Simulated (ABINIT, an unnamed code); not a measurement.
**SiC (Moissanite 3C): elastic constants by linear response**

How stiff is SiC (Moissanite 3C), and how do its ions respond?

Method: DFT LDA, scalar-relativistic, plane waves, PseudoDojo norm-conserving pseudopotentials, in ABINIT 10.8.3.

Experimental background.

For SiC, 3C polytype (zincblende) (single crystals from silicon oxide and carbon black reaction at 2800 K, annealed in air), “On melting of silicon carbide under pressure” (2012, arxiv:1210.3244) quotes earlier work: lattice constant a (a of cubic 3C-SiC starting crystals) 4.357 Å [Starting-material characterisation; no method, uncertainty or temperature given].

For SiC, 3C (beta, cubic zinc blende) (literature average; scatter up to 0.2), “Infrared properties of SiC particles” (1999, arxiv:astro-ph/9903031) quotes earlier work: ε∞ (high-frequency dielectric constant) 6.49 [average of published experimental values; polytype label garbled in the row, 3C inferred …].

“Optical properties of silicon carbide for astrophysical applications I. New laboratory infrared reflectance spectra and optical constants” (2008, arxiv:0803.1210) reports for SiC, 3C (zinc blende), by FTIR reflectance, classical dispersion analysis (high-purity CVD 3C-SiC wafer, 292 K): infrared mode (TO at Gamma) about 797.5 cm⁻¹ [TO position from reflectance band and dispersion fit; imperfect surface polish].

### 1. The starting structure

Symmetry: F-43m, No. 216, cubic system. Conventional cell: a = 4.358 Å, b = 4.358 Å, c = 4.358 Å, α = 90.00°, β = 90.00°, γ = 90.00°. Nearest to Si lie 4 C at 1.89 Å. Nearest to C lie 4 Si at 1.89 Å. Farther neighbours are not listed.

### 2. A first look

A first run with smearing and empty bands tells whether the crystal has a gap, which decides between fixed occupations and smearing later on.

Input file probe.abi:

```
# ground state
tolvrs 1.0d-08
prtden 1
prtwf 1

# basis, mesh and filling
ecut 46.0
ecutsm 3.0
ngkpt 8 8 8
nshiftk 1
shiftk 0.0 0.0 0.0
istwfk *1
occopt 7
tsmear 0.005
nband 9
nstep 100
diemac 9.0
prtebands 0
prtgsr 0

# cell and atoms
acell 3*1.0 Angstrom
rprim 
    -2.179 0.0 2.179
    0.0 2.179 2.179
    -2.179 2.179 0.0
ntypat 2
znucl 14 6
natom 2
typat 1 2
xred 
    0.0 0.0 0.0
    0.25 0.25 0.25
pp_dirpath "./pseudo"
pseudos "Si.upf, C.upf"
```

The run is started by

```bash
$ OMP_NUM_THREADS=1 mpirun -n 4 abinit probe.abi > probe.log
```

Numbers of over 12 decimals in the logs are rounded to 6 here.

probe.abo, the main output file:

```text
[banners, grids, parts of the stress and lines that vanish by symmetry left out]
- input  file    -> probe.abi
- output file    -> probe.abo
- root for input  files -> probei
[...]
Symmetries : space group F-4 3 m (#216); Bravais cF (face-center cubic)
[...]
mpw =        2120          nfft =       46656          nkpt =          29
[...]
== DATASET  1 ==================================================================
[...]
cutoff_energies: {ecut:  46.0, pawecutdg:  -1.0, }
[...]
ETOT  1  -10.204998447135    -1.020E+01 1.055E-01 5.810E+02
 ETOT  2  -10.257164719775    -5.217E-02 4.742E-03 3.304E+02
 ETOT  3  -10.316486598763    -5.932E-02 7.301E-03 2.057E-01
 ETOT  4  -10.316534457130    -4.786E-05 2.770E-03 3.968E-03
 ETOT  5  -10.316535044112    -5.870E-07 5.205E-04 1.656E-04
 ETOT  6  -10.316535069486    -2.537E-08 2.353E-04 3.302E-06
 ETOT  7  -10.316535070081    -5.951E-10 6.317E-05 4.216E-08
 ETOT  8  -10.316535070089    -8.123E-12 2.821E-05 1.832E-11
 At SCF step    8       vres2   =  1.83E-11 < tolvrs=  1.00E-08 =>converged.
[...]
sigma(1 1)=  1.65586233E-04  sigma(3 2)=  0.00000000E+00
  sigma(2 2)=  1.65586233E-04  sigma(3 1)=  0.00000000E+00
  sigma(3 3)=  1.65586233E-04  sigma(2 1)=  0.00000000E+00
[...]
convergence: {deltae: -8.123E-12, res2:  1.832E-11, residm:  2.821E-05, diffor: null, }
etotal    :  -1.03165351E+01
[...]
sigma(1 1)=  1.65586233E-04  sigma(3 2)=  0.00000000E+00
  sigma(2 2)=  1.65586233E-04  sigma(3 1)=  0.00000000E+00
  sigma(3 3)=  1.65586233E-04  sigma(2 1)=  0.00000000E+00
[...]
- sigma(1 1)=  4.87171518E+00  sigma(3 2)=  0.00000000E+00
- sigma(2 2)=  4.87171518E+00  sigma(3 1)=  0.00000000E+00
- sigma(3 3)=  4.87171518E+00  sigma(2 1)=  0.00000000E+00
[...]
fcart     -0.0000000000E+00 -0.0000000000E+00 -0.0000000000E+00
           strten      1.6558623333E-04  1.6558623333E-04  1.6558623333E-04
================================================================================

[key lines of the parts left out:]
pressure_GPa:  -4.8717E+00
```

Wall time 5.9 s (4 MPI ranks of Arm Neoverse V1, shared host); 23 s of CPU time.

This step gave:

| Quantity | Value |
| --- | --- |
| volume per atom | 10.35 Å³ |
| pressure | -4.872 GPa |
| gap on the k-mesh | 1.328 eV |

A gap of 1.3 eV opens on this mesh, so the crystal is taken as an insulator.

### 3. Relaxation

The harmonic expansion needs vanishing forces, and a free crystal bears no stress, so cell and atoms are brought to rest. Stress is more sensitive to the basis than forces are: the last 3 Ha under the cutoff are smoothed with ecutsm.

Input file relax.abi:

```
# relaxation
ionmov 2
optcell 2
dilatmx 1.08
ntime 40
tolmxf 1.0d-05
tolvrs 1.0d-14
prtwf 0
prtden 0
chksymtnons 0

# basis, mesh and filling
ecut 46.0
ecutsm 3.0
ngkpt 10 10 10
nshiftk 1
shiftk 0.0 0.0 0.0
istwfk *1
occopt 1
nband 4
nstep 100
diemac 9.0
prtebands 0
prtgsr 0

# cell and atoms
acell 3*1.0 Angstrom
rprim 
    -2.179 0.0 2.179
    0.0 2.179 2.179
    -2.179 2.179 0.0
ntypat 2
znucl 14 6
natom 2
typat 1 2
xred 
    0.0 0.0 0.0
    0.25 0.25 0.25
pp_dirpath "./pseudo"
pseudos "Si.upf, C.upf"
```

The run is started by

```bash
$ OMP_NUM_THREADS=1 mpirun -n 4 abinit relax.abi > relax.log
```

relax.abo, the main output file:

```text
[banners, grids, parts of the stress and lines that vanish by symmetry left out]
- input  file    -> relax.abi
- output file    -> relax.abo
- root for input  files -> relaxi
[...]
Symmetries : space group F-4 3 m (#216); Bravais cF (face-center cubic)
[...]
mpw =        2685          nfft =       64000          nkpt =          47
[...]
== DATASET  1 ==================================================================
[...]
cutoff_energies: {ecut:  46.0, pawecutdg:  -1.0, }
[...]
ETOT  1  -10.218671525063    -1.022E+01 3.076E-01 6.902E+02
 ETOT  2  -10.275499173870    -5.683E-02 2.070E-05 3.123E+02
 ETOT  3  -10.316439416108    -4.094E-02 6.639E-04 1.135E+00
 ETOT  4  -10.316572779793    -1.334E-04 1.438E-06 1.800E-02
 ETOT  5  -10.316574329337    -1.550E-06 2.459E-08 3.514E-04
[...]
At SCF step   11       vres2   =  1.80E-15 < tolvrs=  1.00E-14 =>converged.
[...]
sigma(1 1)=  1.65764182E-04  sigma(3 2)=  0.00000000E+00
  sigma(2 2)=  1.65764182E-04  sigma(3 1)=  0.00000000E+00
  sigma(3 3)=  1.65764182E-04  sigma(2 1)=  0.00000000E+00
[...]
convergence: {deltae: -1.421E-14, res2:  1.797E-15, residm:  2.042E-19, diffor: null, }
etotal    :  -1.03165744E+01
[...]
ETOT  1  -10.316380797206    -1.032E+01 3.343E-03 3.620E+00
[...]
At SCF step    9       vres2   =  8.51E-17 < tolvrs=  1.00E-14 =>converged.
[...]
sigma(1 1)=  5.62087963E-05  sigma(3 2)=  0.00000000E+00
  sigma(2 2)=  5.62087963E-05  sigma(3 1)=  0.00000000E+00
  sigma(3 3)=  5.62087963E-05  sigma(2 1)=  0.00000000E+00
[...]
convergence: {deltae:  8.704E-14, res2:  8.506E-17, residm:  7.063E-19, diffor: null, }
etotal    :  -1.03168058E+01
[...]
ETOT  1  -10.316727089690    -1.032E+01 4.032E-06 9.178E-01
[...]
At SCF step    9       vres2   =  3.84E-17 < tolvrs=  1.00E-14 =>converged.
[...]
sigma(1 1)= -1.41327198E-06  sigma(3 2)=  0.00000000E+00
  sigma(2 2)= -1.41327198E-06  sigma(3 1)=  0.00000000E+00
  sigma(3 3)= -1.41327198E-06  sigma(2 1)=  0.00000000E+00
[...]
convergence: {deltae: -5.329E-15, res2:  3.837E-17, residm:  1.524E-19, diffor: null, }
etotal    :  -1.03168343E+01
[...]
ETOT  1  -10.316834224724    -1.032E+01 3.156E-11 5.483E-04
[...]
ETOT  6  -10.316834288749    -5.187E-13 5.954E-17 1.681E-13
 ETOT  7  -10.316834288749     1.261E-13 5.304E-19 6.487E-15
 At SCF step    7       vres2   =  6.49E-15 < tolvrs=  1.00E-14 =>converged.
[...]
sigma(1 1)=  1.13452536E-08  sigma(3 2)=  0.00000000E+00
  sigma(2 2)=  1.13452536E-08  sigma(3 1)=  0.00000000E+00
  sigma(3 3)=  1.13452536E-08  sigma(2 1)=  0.00000000E+00
[...]
convergence: {deltae:  1.261E-13, res2:  6.487E-15, residm:  5.304E-19, diffor: null, }
etotal    :  -1.03168343E+01
[...]
At Broyd/MD step   4, gradients are converged :
[...]
sigma(1 1)=  1.13452536E-08  sigma(3 2)=  0.00000000E+00
  sigma(2 2)=  1.13452536E-08  sigma(3 1)=  0.00000000E+00
  sigma(3 3)=  1.13452536E-08  sigma(2 1)=  0.00000000E+00
[...]
- sigma(1 1)=  3.33788885E-04  sigma(3 2)=  0.00000000E+00
- sigma(2 2)=  3.33788885E-04  sigma(3 1)=  0.00000000E+00
- sigma(3 3)=  3.33788885E-04  sigma(2 1)=  0.00000000E+00
[...]
fcart     -0.0000000000E+00 -0.0000000000E+00 -0.0000000000E+00
           strten      1.1345253592E-08  1.1345253591E-08  1.1345253592E-08
================================================================================

[key lines of the parts left out:]
pressure_GPa:  -3.3379E-04
Total energy (etotal) [Ha]= -1.03168342887489E+01
```

It took 18 s on 4 MPI ranks.

The steps of the relaxation:

| step | energy less that of the first step (eV) | largest force (eV/Å) | volume (Å³) |
| --- | --- | --- | --- |
| 1 | 0.0000 | 0.0000 | 20.69 |
| 2 | -0.0063 | 0.0000 | 20.38 |
| 3 | -0.0071 | 0.0000 | 20.23 |
| 4 | -0.0071 | 0.0000 | 20.24 |

| conventional cell, symmetrised | before | after | change |
| --- | --- | --- | --- |
| a (Å) | 4.358 | 4.326 | -0.7 % |
| b (Å) | 4.358 | 4.326 | -0.7 % |
| c (Å) | 4.358 | 4.326 | -0.7 % |
| volume (Å³/atom) | 10.35 | 10.12 | -2.2 % |

Final coordinates:

```
Si C
1.0
    -2.16286    0.00000    2.16286
     0.00000    2.16286    2.16286
    -2.16286    2.16286    0.00000
Si C
1 1
Direct
  0.00000 0.00000 0.00000
  0.25000 0.25000 0.25000
```

Numbers from this step:

| Item | Value |
| --- | --- |
| volume per atom | 10.12 Å³ |
| pressure | -3.34e-4 GPa |

The volume changes by -2.2 % in this run and stands -2.2 % from the first cell.

### 4. Ground state

The response is built on these wavefunctions, so the potential is converged far more tightly than an energy would need. ecutsm smooths the kinetic energy at the cutoff, which the strain response needs since the basis changes with the cell.

Input file gs.abi:

```
# ground state
tolvrs 1.0d-16
prtden 1
prtwf 1

# basis, mesh and filling
ecut 46.0
ecutsm 3.0
ngkpt 12 12 12
nshiftk 1
shiftk 0.0 0.0 0.0
istwfk *1
occopt 1
nband 4
nstep 100
diemac 9.0
prtebands 0
prtgsr 0

# cell and atoms
acell 3*1.0 Angstrom
rprim 
    -2.162860716 0.0 2.162860716
    0.0 2.162860716 2.162860716
    -2.162860716 2.162860716 0.0
ntypat 2
znucl 14 6
natom 2
typat 1 2
xred 
    0.0 0.0 0.0
    0.25 0.25 0.25
pp_dirpath "./pseudo"
pseudos "Si.upf, C.upf"
```

The run is started by

```bash
$ OMP_NUM_THREADS=1 mpirun -n 4 abinit gs.abi > gs.log
```

gs.abo, the main output file:

```text
[banners, grids, parts of the stress and lines that vanish by symmetry left out]
- input  file    -> gs.abi
- output file    -> gs.abo
- root for input  files -> gsi
[...]
Symmetries : space group F-4 3 m (#216); Bravais cF (face-center cubic)
[...]
mpw =        2085          nfft =       46656          nkpt =          72
[...]
== DATASET  1 ==================================================================
[...]
cutoff_energies: {ecut:  46.0, pawecutdg:  -1.0, }
[...]
ETOT  1  -10.214798994921    -1.021E+01 2.293E-01 5.047E+02
 ETOT  2  -10.279317875910    -6.452E-02 9.078E-05 2.112E+02
 ETOT  3  -10.316678305950    -3.736E-02 6.184E-04 1.009E+00
 ETOT  4  -10.316838533816    -1.602E-04 1.972E-06 7.888E-03
 ETOT  5  -10.316839409242    -8.754E-07 2.057E-08 3.283E-04
[...]
ETOT 10  -10.316839459321     1.634E-13 1.076E-17 1.988E-14
 ETOT 11  -10.316839459322    -1.759E-13 8.291E-20 8.327E-17
 At SCF step   11       vres2   =  8.33E-17 < tolvrs=  1.00E-16 =>converged.
[...]
sigma(1 1)=  5.20614310E-08  sigma(3 2)=  0.00000000E+00
  sigma(2 2)=  5.20614310E-08  sigma(3 1)=  0.00000000E+00
  sigma(3 3)=  5.20614310E-08  sigma(2 1)=  0.00000000E+00
[...]
convergence: {deltae: -1.759E-13, res2:  8.327E-17, residm:  8.291E-20, diffor: null, }
etotal    :  -1.03168395E+01
[...]
sigma(1 1)=  5.20614310E-08  sigma(3 2)=  0.00000000E+00
  sigma(2 2)=  5.20614310E-08  sigma(3 1)=  0.00000000E+00
  sigma(3 3)=  5.20614310E-08  sigma(2 1)=  0.00000000E+00
[...]
- sigma(1 1)=  1.53170018E-03  sigma(3 2)=  0.00000000E+00
- sigma(2 2)=  1.53170018E-03  sigma(3 1)=  0.00000000E+00
- sigma(3 3)=  1.53170018E-03  sigma(2 1)=  0.00000000E+00
[...]
fcart     -0.0000000000E+00 -0.0000000000E+00 -0.0000000000E+00
           strten      5.2061431007E-08  5.2061431009E-08  5.2061431007E-08
================================================================================

[key lines of the parts left out:]
pressure_GPa:  -1.5317E-03
```

Elapsed: 7 s, on 4 MPI ranks; 28 s of CPU time.

This step gave:

```
pressure : -0.001532 GPa
```

The cell stands at -0.0015 GPa, close enough for phonons.

### 5. Empty bands

Empty bands on the ground state's density check that the gap assumed so far is there in this cell.

Input file gap.abi:

```
# empty bands on the ground state's density
iscf -2
getden_filepath "gso_DEN"
tolwfr 1.0d-12
nbdbuf 2
prtwf 0

# basis, mesh and filling
ecut 46.0
ecutsm 3.0
ngkpt 12 12 12
nshiftk 1
shiftk 0.0 0.0 0.0
istwfk *1
occopt 1
nband 8
nstep 100
diemac 9.0
prtebands 0
prtgsr 0

# cell and atoms
acell 3*1.0 Angstrom
rprim 
    -2.162860716 0.0 2.162860716
    0.0 2.162860716 2.162860716
    -2.162860716 2.162860716 0.0
ntypat 2
znucl 14 6
natom 2
typat 1 2
xred 
    0.0 0.0 0.0
    0.25 0.25 0.25
pp_dirpath "./pseudo"
pseudos "Si.upf, C.upf"
```

The run is started by

```bash
$ OMP_NUM_THREADS=1 mpirun -n 4 abinit gap.abi > gap.log
```

gap.abo, the main output file:

```text
[banners, grids, parts of the stress and lines that vanish by symmetry left out]
- input  file    -> gap.abi
- output file    -> gap.abo
- root for input  files -> gapi
[...]
Symmetries : space group F-4 3 m (#216); Bravais cF (face-center cubic)
[...]
mpw =        2085          nfft =       46656          nkpt =          72
[...]
== DATASET  1 ==================================================================
[...]
cutoff_energies: {ecut:  46.0, pawecutdg:  -1.0, }
[...]
-outvars: echo values of variables after computation
            acell      1.8897261259E+00  1.8897261259E+00  1.8897261259E+00 Bohr
================================================================================
```

Elapsed: 6.9 s, on 4 MPI ranks; 27 s of CPU time.

Numbers from this step:

* gap on the k-mesh: 1.311 eV

In this cell the gap on the mesh is 1.3 eV, indirect (smallest direct 4.6 eV), so fixed occupations hold.

[end of part 1 of 3]

[Host names and launcher messages were left out of these logs when they were recorded.]

[Logs are printed without paths, hosts, clocks, repeated set-up lines and the standing remarks that a program may print on its own settings, such as how far it seeks lower states.]

[Hosts, paths, dates, database ids (printed as entryN), source tags and the programs' standing remarks are cut or masked in the printed files.]
